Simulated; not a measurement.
# MnPt3: which magnetic order is lowest

Wanted: the moments of MnPt3 and the energy of each order that was tried.

Calculated with an electronic-structure code; PBEsol; plane-wave spin-polarised DFT, collinear, default PAW files, self-consistent single point.

## (1) The structure

It takes space group Pm-3m (No. 221, cubic). The conventional cell has a = 3.900 Å, b = 3.900 Å, c = 3.900 Å, α = 90.00°, β = 90.00°, γ = 90.00°. Nearest to Mn lie 12 Pt at 2.76 Å. Nearest to Pt lie 4 Mn at 2.76 Å and 8 Pt at 2.76 Å. Farther neighbours are not listed.

## (2) Order 1, typed as ferro +

The first start has every moment pointing the same way.

input.yaml

```yaml
crystal:
  lattice:
    - [3.9, 0.0, 0.0]
    - [0.0, 3.9, 0.0]
    - [0.0, 0.0, 3.9]
  atoms:
    - { symbol: Mn, position: [0.0, 0.0, 0.0], spin: 3.5 }
    - { symbol: Pt, position: [0.0, 0.5, 0.5] }
    - { symbol: Pt, position: [0.5, 0.0, 0.5] }
    - { symbol: Pt, position: [0.5, 0.5, 0.0] }
magnetization:
  spin_polarized: true
kpoints:
  mp_grid: { grid: [12, 12, 12] }
hamiltonian:
  xc: pbesol
scf:
  occupations: { method: fermi_dirac, width: 0.05 }
  lower_state_search: "off"
checkpoint:
  write: ground.run
  compress: false
  write_wavefunctions: false
  write_every: 100000
output:
  write_density: true
  write_potential: true
  elf: true
  volumetric_format: npy
```

Command:

```sh
$ dft run input.yaml --threads 4 --pin off --max-ram 8192MiB --backend cpu --events-out ev --progress --plain --runs-dir out
```

Numbers of over 12 decimals in the logs are rounded to 6 here.

Output:

```text
Engine: dft, aarch64-unknown-linux-gnu
Pseudopotentials: kind: paw
Pseudopotential: Mn, paw, valence charge 15, recommended cutoff 420 eV (normal), Mn.paw
Pseudopotential: Pt, paw, valence charge 18, recommended cutoff 420 eV (normal), Pt.paw
Functional definition: PBEsol
  exchange = pbesol_x
  correlation = pbesol_c
Crystal: 4 atoms, lattice volume = 59.319 Å³
Basis set: ecut = 420 eV, 1189 PW (Γ)
Bands: 44, of which v1, the nominal top of the filled ones, is band 35 counted from 1 (34 counted from 0)
Symmetry: 48 space group operations
Space group: Pm-3m (ITA 221), of the structure as read, at distance tolerance 3.9e-5 Å
Magnetic group: BNS 221.92 (UNI 1594), of the structure as read, at distance tolerance 3.9e-5 Å
k-points: 84 of 1728
Non-local potential: Mn, projectors of the file, l = 0: 3, l = 1: 2, l = 2: 3, l = 3: 1
Non-local potential: Pt, projectors of the file, l = 0: 3, l = 1: 2, l = 2: 2, l = 3: 1
PAW form: soft (Blöchl's): semilocal exchange-correlation on the pseudo side does not see the compensation charge
PAW frozen core: Mn, regenerated for the run's functional, and the local potential with it (the file was generated under x = pbe(κ = 0.804, μ = 0.219515), c = pbe(β = 0.066725))
PAW frozen core: Pt, regenerated for the run's functional, and the local potential with it (the file was generated under x = pbe(κ = 0.804, μ = 0.219515), c = pbe(β = 0.066725))
PAW one-centre angular grid: Mn, 590 points (default); XC on 64 Gauss nodes
PAW one-centre angular grid: Pt, 590 points (default); XC on 64 Gauss nodes
Initial density: superposition of atomic densities (chi_scale 0.1, normalization cell, long waves kept (reshape's long-wave potential 0.00 eV rms))
Starting moments: Σ|m| = 3.5 μB on 1 of 4 sites
Initial wavefunctions: pseudopotential atomic-orbital guess
Functional: x = pbesol(κ = 0.804, μ = 0.123457), c = pbesol(β = 0.046)
SCF iter   1: F=—  HF=-41036.737051 eV  |F-HF|=—  |Δ(HF+E_count)|=         —  Δρ=3.52e-1 (↑1.39e-1 ↓3.52e-1)  dr2=1.96e2  dr2_m=7.84e0  M=1.215 μB ∫|m|=1.245 μB  β_m=0.30  ethr=3.10e-3  ⟨swp⟩=5.8  Hψ=23952  notcnv=0  defer=46
preconditioner: auto → Kerker (q_TF=auto, 2.798 Å⁻¹)  [metal: Δε(μ)=0.003 eV  Ē_g=8.481 eV  σ=0.050 eV  W_gap=0.02  n_scr=26 (ndim 8)  ℏωp=29.3 eV  f_vac=0.000  D(μ)=7.04/eV (n_scr^D=92)]
spin=Collinear: Kerker preconditioning applied to the charge; magnetization (m = ρ↑ − ρ↓) channel mixes plain (no charge-response kernel on spin).
SCF iter   2: F=—  HF=-41027.030884 eV  |F-HF|=—  |Δ(HF+E_count)|=    9.71e0  Δρ=2.01e-1 (↑2.01e-1 ↓9.79e-2)  dr2=4.62e1  dr2_m=1.51e0  M=2.857 μB ∫|m|=2.925 μB  β_m=0.30  ethr=3.10e-3  ⟨swp⟩=4.0  Hψ=17712  notcnv=0  defer=341
SCF iter   3: F=—  HF=-41022.046947 eV  |F-HF|=—  |Δ(HF+E_count)|=    4.98e0  Δρ=5.12e-2 (↑2.71e-2 ↓5.12e-2)  dr2=2.52e0  dr2_m=1.84e-1  M=3.961 μB ∫|m|=4.051 μB  β_m=0.30  ethr=3.10e-3  ⟨swp⟩=3.9  Hψ=16764  notcnv=0  defer=398
SCF iter   4: F=—  HF=-41021.709007 eV  |F-HF|=—  |Δ(HF+E_count)|=   3.38e-1  Δρ=5.98e-2 (↑5.98e-2 ↓1.14e-2)  dr2=2.34e0  dr2_m=4.51e-1  M=4.116 μB ∫|m|=4.224 μB  β_m=0.30  ethr=3.10e-3  ⟨swp⟩=3.2  Hψ=14700  notcnv=0  defer=399
SCF iter   5: F=—  HF=-41021.406179 eV  |F-HF|=—  |Δ(HF+E_count)|=   3.03e-1  Δρ=2.64e-2 (↑1.27e-2 ↓2.64e-2)  dr2=1.54e-1  dr2_m=1.84e-1  M=4.059 μB ∫|m|=4.193 μB  β_m=0.30  ethr=3.10e-3  ⟨swp⟩=2.5  Hψ=12318  notcnv=0  defer=363
SCF iter   6: F=—  HF=-41021.426632 eV  |F-HF|=—  |Δ(HF+E_count)|=   2.05e-2  Δρ=2.01e-2 (↑1.02e-2 ↓2.01e-2)  dr2=8.91e-2  dr2_m=1.20e-1  M=4.072 μB ∫|m|=4.221 μB  β_m=0.30  ethr=2.23e-4  ⟨swp⟩=2.5  Hψ=11248  notcnv=0  defer=367
Mixer restart at iter 6: flushing history
spin-set hold released at iteration 6 (the charge has settled, or the pull on large starting moments outlasts its swing): the magnetisation degrees of freedom join the quasi-Newton model from the next iteration; the mixer history was flushed
SCF iter   7: F=—  HF=-41021.433256 eV  |F-HF|=—  |Δ(HF+E_count)|=   6.62e-3  Δρ=1.63e-2 (↑1.63e-2 ↓1.13e-2)  dr2=1.63e-2  dr2_m=1.02e-1  M=4.142 μB ∫|m|=4.302 μB  β_m=0.58  ethr=1.29e-4  ⟨swp⟩=2.0  Hψ=9070  notcnv=0  defer=369
SCF iter   8: F=—  HF=-41021.450649 eV  |F-HF|=—  |Δ(HF+E_count)|=   1.74e-2  Δρ=8.33e-3 (↑5.32e-3 ↓8.33e-3)  dr2=9.05e-3  dr2_m=2.49e-2  M=4.151 μB ∫|m|=4.330 μB  β_m=0.79  ethr=2.36e-5  ⟨swp⟩=2.1  Hψ=12188  notcnv=0  defer=370
SCF iter   9: F=—  HF=-41021.456633 eV  |F-HF|=—  |Δ(HF+E_count)|=   5.98e-3  Δρ=1.28e-3 (↑1.28e-3 ↓4.89e-4)  dr2=2.03e-3  dr2_m=1.85e-4  M=4.190 μB ∫|m|=4.396 μB  β_m=0.84  ethr=1.31e-5  ⟨swp⟩=2.0  Hψ=10743  notcnv=0  defer=371
SCF iter  10: F=—  HF=-41021.456567 eV  |F-HF|=—  |Δ(HF+E_count)|=   6.62e-5  Δρ=6.37e-4 (↑6.37e-4 ↓2.99e-4)  dr2=6.28e-4  dr2_m=2.13e-5  M=4.190 μB ∫|m|=4.396 μB  β_m=0.78  ethr=2.93e-6  ⟨swp⟩=1.0  Hψ=7462  notcnv=0  defer=371
SCF iter  11: F=—  HF=-41021.456505 eV  |F-HF|=—  |Δ(HF+E_count)|=   6.24e-5  Δρ=1.55e-4 (↑1.55e-4 ↓4.03e-5)  dr2=3.20e-5  dr2_m=2.52e-6  M=4.192 μB ∫|m|=4.398 μB  β_m=0.87  ethr=9.10e-7  ⟨swp⟩=1.1  Hψ=7053  notcnv=0  defer=371
SCF iter  12: F=—  HF=-41021.456503 eV  |F-HF|=—  |Δ(HF+E_count)|=   1.97e-6  Δρ=5.95e-5 (↑5.95e-5 ↓4.80e-5)  dr2=6.31e-6  dr2_m=2.13e-7  M=4.193 μB ∫|m|=4.399 μB  β_m=0.94  ethr=4.64e-8  ⟨swp⟩=1.8  Hψ=7938  notcnv=0  defer=371
SCF iter  13: F=—  HF=-41021.456502 eV  |F-HF|=—  |Δ(HF+E_count)|=   5.00e-7  Δρ=2.35e-5 (↑2.35e-5 ↓1.27e-5)  dr2=6.45e-7  dr2_m=6.83e-8  M=4.194 μB ∫|m|=4.399 μB  β_m=0.89  ethr=9.14e-9  ⟨swp⟩=1.1  Hψ=7028  notcnv=0  defer=371
iter 14 met the thresholds in force, and the SCF goes on: an eigenvalue changes by 1.50 meV, over its tolerance of 0.50 meV (output.eigenvalues, Limitations)
SCF iter  14: F=-41021.456502 eV  HF=-41021.456502 eV  |F-HF|=6.63e-8  |Δ(HF+E_count)|=   4.67e-8  Δρ=7.66e-6 (↑7.66e-6 ↓4.12e-6)  dr2=7.27e-8  dr2_m=7.96e-9  M=4.194 μB ∫|m|=4.399 μB  β_m=0.95  ethr=1.45e-10  ⟨swp⟩=7.0  Hψ=21382  notcnv=0
SCF iter  15: F=-41021.456502 eV  HF=-41021.456502 eV  |F-HF|=1.67e-9  |Δ(HF+E_count)|=   5.50e-9  Δρ=9.65e-7 (↑9.65e-7 ↓7.55e-7)  dr2=1.91e-9  dr2_m=8.80e-11  M=4.194 μB ∫|m|=4.399 μB  ethr=1.05e-10  ⟨swp⟩=1.0  Hψ=15096  notcnv=0
SCF 1 converged in 15 iterations: F = -41021.456502 eV  dr2 = 1.91e-9
  greatest PAW one-centre occupation: 1.002 electrons in one spin orbital (limit 2), on the Mn atom at site 0 (counted from 0), in its partial waves of l = 1
SCF converged after 15 iterations
an eigenvalue changed by more than its tolerance at an iteration that met the thresholds in force, so the SCF went on 1 time: the last check found none over its tolerance
Magnetization: 4.1937 μB (36.5968 up, 32.4032 down)
Absolute magnetization: 4.4015 μB (∫|ρ↑−ρ↓|, with the PAW one-centre terms)
Spin contamination: 0.2222 ħ² per cell (⟨S²⟩ above its minimum at these occupations)
Per-site moments (μB) at R_I (Å): [(3.736888, 1.137558), (0.144484, 1.137558), (0.144484, 1.137558), (0.144484, 1.137558)]
Free energy (F): -41021.456502 eV
Harris-Foulkes:  -41021.456502 eV  (|F-HF|=1.67e-9)
Internal energy: -41021.431273 eV  (E = F + TS)
E sigma→0 (E₀):  -41021.443888 eV
Entropy (-TS):   -0.025229 eV (-6.307 meV/atom)
Fermi energy:    21.275779 eV
--- Per-component energies (eV) ---
  E_band       = -640.525555
  E_kinetic    = 2214.715121
  E_local      = -6265.126255  (includes V_loc(G=0)·N_el)
  E_nonlocal   = 855.664597
  E_hartree    = 2390.582098
  E_xc         = -893.529552
  E_vxc        = -1051.810237  (∫ρ·V_xc dr)
  E_paw        = -29222.213765  (= ΣΔE_a)
  E_vpaw       = -1175.132774  (= ΣTr[D̂ρ^β])
  E_aug_tail   = 0.000525  (compensation charges beyond the density's cutoff)
  E_ewald      = -10102.554636
  E_core_change = 1.030594  (= ΣΔE_core)
  E_smearing   = -0.025229  (= −TS)
  E_closure    = 0.000000  (closes the sum)
  Σ components = -41021.456502   (vs F -41021.456502, Δ=0.00e0)
--- Band table (eV; the first three rows and the last of 168) ---
  k-point 0 ↑: bands = [... 31 lower, 21.1100, 21.1100, 21.3899, 21.8501, 21.8501, 21.8501, 22.9820, 22.9820, ... 5 higher]
  k-point 1 ↑: bands = [... 31 lower, 20.8769, 21.1090, 21.3095, 21.4920, 21.4920, 21.8503, 22.5410, 23.5807, ... 5 higher]
  k-point 2 ↑: bands = [... 31 lower, 20.7528, 21.0921, 21.0921, 21.1004, 21.1065, 21.5229, 21.8510, 24.5973, ... 5 higher]
  k-point 83 ↓: bands = [... 31 lower, 20.9196, 21.5279, 21.5279, 21.5279, 23.2261, 23.2261, 23.2261, 23.6182, ... 5 higher]
```

Elapsed: 13 s, on 4 threads of Arm Neoverse V1, shared host; peak memory 0.56 GiB.

Site moment by atom:

```
atom  site moment (μB)
 Mn1              3.74
 Pt2              0.14
 Pt3              0.14
 Pt4              0.14
```

The run ends ferromagnetic, with moments up to 3.74 μB.

Spin density in the ac plane at fractional y = 0.000, with atoms of Mn and Pt within 0.2 Å of it.

Values in e/Å³, 14 rows by 14 columns, each cell a mean:
```
4.9 3.0 0.9 0.2 0.1 0.0 0.0 0.0 0.0 0.0 0.1 0.3 1.4 3.6
1.9 1.2 0.4 0.1 0.0 0.0 0.0 0.0 0.0 0.0 0.1 0.2 0.6 1.4
0.4 0.3 0.1 0.1 0.0 0.0 0.0 0.0 0.0 0.0 0.0 0.1 0.2 0.3
0.1 0.1 0.0 0.0 0.0 0.0 0.0 0.0 0.0 0.0 0.0 0.0 0.1 0.1
0.0 0.0 0.0 0.0 0.0 0.0 0.0 0.1 0.0 0.0 0.0 0.0 0.0 0.0
0.0 0.0 0.0 0.0 0.0 0.0 0.1 0.1 0.1 0.0 0.0 0.0 0.0 0.0
0.0 0.0 0.0 0.0 0.0 0.1 0.1 0.1 0.1 0.1 0.0 0.0 0.0 0.0
0.0 0.0 0.0 0.0 0.0 0.1 0.1 0.1 0.1 0.0 0.0 0.0 0.0 0.0
0.0 0.0 0.0 0.0 0.0 0.0 0.1 0.1 0.0 0.0 0.0 0.0 0.0 0.0
0.1 0.1 0.0 0.0 0.0 0.0 0.0 0.0 0.0 0.0 0.0 0.0 0.0 0.1
0.3 0.2 0.1 0.0 0.0 0.0 0.0 0.0 0.0 0.0 0.0 0.1 0.1 0.2
1.2 0.8 0.3 0.1 0.0 0.0 0.0 0.0 0.0 0.0 0.0 0.1 0.4 0.9
4.1 2.5 0.8 0.2 0.1 0.0 0.0 0.0 0.0 0.0 0.1 0.3 1.2 3.0
6.9 4.1 1.2 0.3 0.1 0.0 0.0 0.0 0.0 0.0 0.1 0.4 1.9 4.9
```
Columns run along a (3.9 Å), rows up along c (3.9 Å). Atoms in or near the plane, at fractional coordinates: Mn at (0.00, 0.00), Pt at (0.50, 0.50).

Valence density in the ac plane at fractional y = 0.000, with atoms of Mn and Pt within 0.2 Å of it. It is the smooth field of the valence electrons, not physical close to the nuclei.

Values in e/Å³, 14 rows by 14 columns, each cell a mean:
```
19 11  3  1  0  0  0  0  0  0  0  1  5 14
 7  4  1  0  0  0  0  0  0  0  0  1  2  5
 1  1  0  0  0  0  0  1  0  0  0  0  1  1
 0  0  0  0  0  1  1  2  1  1  0  0  0  0
 0  0  0  0  1  3  4  5  4  2  1  0  0  0
 0  0  0  1  2  5  8 10  8  4  1  0  0  0
 0  0  0  1  2  7 10 12 10  5  2  1  0  0
 0  0  0  1  2  6  9 10  8  4  1  0  0  0
 0  0  0  0  1  3  6  7  5  3  1  0  0  0
 0  0  0  0  1  1  2  2  2  1  0  0  0  0
 1  1  0  0  0  0  1  1  1  0  0  0  0  1
 4  3  1  0  0  0  0  0  0  0  0  0  1  3
15 10  3  1  0  0  0  0  0  0  0  1  4 11
25 15  4  1  0  0  0  0  0  0  0  1  7 19
```
Columns run along a (3.9 Å), rows up along c (3.9 Å). Atoms in or near the plane, at fractional coordinates: Mn at (0.00, 0.00), Pt at (0.50, 0.50).

ELF in the ac plane at fractional y = 0.000, with atoms of Mn and Pt within 0.2 Å of it. It is the smooth field of the valence electrons, not physical close to the nuclei.

Ten even steps from '_' (0.13) to '@' (0.88), each cell a mean:
```
@@##==________________..++%%
**++::____..........____--++
::..____..::::::::::..____..
______..::--------::::..____
____..::--++****++==::::..__
____..::==**######++--::..__
____..::==**######**--::..__
____..::==**######**--::..__
____..::--++******++--::..__
____..::::--======--::..____
..____..::::::::::::..______
++--..__............____::==
%%##--________________..++##
@@%%++..______________::**@@
```
Columns run along a (3.9 Å), rows up along c (3.9 Å). Atoms in or near the plane, at fractional coordinates: Mn at (0.00, 0.00), Pt at (0.50, 0.50).

## (3) Order 2, typed as antiferro q=(1/2,1/2,1/2) +−

Wavevectors q are in fractions of the reciprocal vectors of the first cell as typed.

Now an order with opposed moments, at the same cutoff and smearing.

The cell is doubled to 8 atoms to hold this order.

input.yaml, the sections that differ from step 2:

```yaml
crystal:
  lattice:
    - [7.8, 0.0, 0.0]
    - [3.9, 3.9, 0.0]
    - [3.9, 0.0, 3.9]
  atoms:
    - { symbol: Mn, position: [0.0, 0.0, 0.0], spin: 3.5 }
    - { symbol: Mn, position: [0.5, 0.0, 0.0], spin: -3.5 }
    - { symbol: Pt, position: [0.5, 0.5, 0.5] }
    - { symbol: Pt, position: [0.0, 0.5, 0.5] }
    - { symbol: Pt, position: [0.0, 0.0, 0.5] }
    - { symbol: Pt, position: [0.5, 0.0, 0.5] }
    - { symbol: Pt, position: [0.0, 0.5, 0.0] }
    - { symbol: Pt, position: [0.5, 0.5, 0.0] }
kpoints:
  mp_grid: { grid: [6, 12, 12] }
# magnetization, hamiltonian, scf, checkpoint: as in step 2
# output: removed
```

Output:

```text
[...]
Crystal: 8 atoms, lattice volume = 118.638 Å³
Basis set: ecut = 420 eV, 2277 PW (Γ)
Bands: 87, of which v1, the nominal top of the filled ones, is band 69 counted from 1 (68 counted from 0)
Symmetry: 48 space group operations
[...]
k-points: 44 of 864
[...]
Starting moments: Σ|m| = 7 μB on 2 of 8 sites
Starting magnetic order: antiferromagnet; a translation exchanges its spin sublattices: spin-degenerate at every k-point
[...]
SCF iter   1: F=—  HF=-82073.605988 eV  |F-HF|=—  |Δ(HF+E_count)|=         —  Δρ=2.67e-1 (↑2.67e-1 ↓2.67e-1)  dr2=3.91e2  dr2_m=1.53e1  M=0.000 μB ∫|m|=2.227 μB  β_m=0.30  ethr=3.10e-3  ⟨swp⟩=4.8  Hψ=11590  notcnv=0  defer=121
[...]
SCF iter  13: F=-82042.529563 eV  HF=-82042.529563 eV  |F-HF|=1.64e-9  |Δ(HF+E_count)|=   1.39e-8  Δρ=7.48e-7 (↑7.48e-7 ↓7.48e-7)  dr2=2.37e-9  dr2_m=1.51e-10  M=0.000 μB ∫|m|=7.953 μB  ethr=7.25e-11  ⟨swp⟩=2.0  Hψ=6924  notcnv=0
SCF 1 converged in 13 iterations: F = -82042.529563 eV  dr2 = 2.37e-9
[...]
SCF converged after 13 iterations
Magnetization: 0.0000 μB (69.0000 up, 69.0000 down)
Absolute magnetization: 7.9510 μB (∫|ρ↑−ρ↓|, with the PAW one-centre terms)
[...]
Per-site moments (μB) at R_I (Å): [(3.688757, 1.137558), (-3.688757, 1.137558), (-5.678100582042473e-17, 1.137558), (7.816406057910331e-17, 1.137558), (-1.6813322761589594e-16, 1.137558), (1.6342014604583212e-16, 1.137558), (-6.755654621226828e-16, 1.137558), (6.445549721556883e-16, 1.137558)]
Free energy (F): -82042.529563 eV
[...]
Internal energy: -82042.447181 eV  (E = F + TS)
E sigma→0 (E₀):  -82042.488372 eV
Entropy (-TS):   -0.082382 eV (-10.298 meV/atom)
Fermi energy:    21.306535 eV
[...]
```

Wall time 11 s (4 threads); peak memory 0.89 GiB; 38 s of CPU time.

Site moment by atom:

```
atom  site moment (μB)
 Mn1              3.69
 Mn2             -3.69
 Pt3              0.00
 Pt4              0.00
 Pt5              0.00
 Pt6              0.00
 Pt7              0.00
 Pt8              0.00
```

The run ends antiferromagnetic, with moments up to 3.69 μB, 47.9 meV an atom above the first run in free energy.

(Continued in part 2 of 2.)

[Logs and program files are shortened in this print: banners, set-up blocks, solver, clock and traceback lines can be left out without a mark of their own.]

[Logs are printed without paths, hosts, clocks, repeated set-up lines and the standing remarks that a program may print on its own settings, such as how far it seeks lower states.]

[Hosts, paths, dates, database ids (printed as entryN), source tags and the programs' standing remarks are cut or masked in the printed files.]

[Where a cell is said to come from a database of computed structures, the database is the Materials Project.]
